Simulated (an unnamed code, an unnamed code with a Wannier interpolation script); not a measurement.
Planning a run of the unnamed code on CsHgF3 (Pm-3m). The input:

```yaml
crystal:
  lattice:
    - [4.57, 0.0, 0.0]
    - [0.0, 4.57, 0.0]
    - [0.0, 0.0, 4.57]
  atoms:
    - { symbol: Cs, position: [0.0, 0.0, 0.0] }
    - { symbol: Hg, position: [0.5, 0.5, 0.5] }
    - { symbol: F, position: [0.0, 0.5, 0.5] }
    - { symbol: F, position: [0.5, 0.0, 0.5] }
    - { symbol: F, position: [0.5, 0.5, 0.0] }
kpoints:
  mp_grid: { grid: [2, 2, 2] }
hamiltonian:
  xc: lda
scf:
  occupations: { method: fixed }
gw:
  n_empty_bands: 359
  ecut_chi: 140.0
  qp_bands: [v17, c1]
  screening: { model: contour_deformation }
```

```sh
dft run input.yaml --threads 4 --pin off --max-ram 18432MiB --backend cpu --events-out ev --progress --plain --runs-dir out
```

How long will it take on 4 threads of Arm Neoverse V1, shared host, and how much memory?

It took 27 s; on shared hardware allow 14 s to 54 s. Peak host memory was 1.2 GiB. The sizes that set the cost: 1863 plane waves a state, 4 irreducible k points, 384 bands summed, 365 plane waves in the screening and 7 SCF cycles.

The screening grows as filled bands × empty bands × pairs of k points, times the square of the screening basis for the matrix.

[Paths, hosts, dates, memory and timing lines, banners, echoed tables and standing remarks are left out of the program output.]

[Logs are printed without paths, hosts, clocks, repeated set-up lines and the standing remarks that a program may print on its own settings, such as how far it seeks lower states.]

[Runs of the session that timed out or met a known fault of the program may be left out.]

[Hosts, paths, dates, database ids (printed as entryN), source tags and the programs' standing remarks are cut or masked in the printed files.]
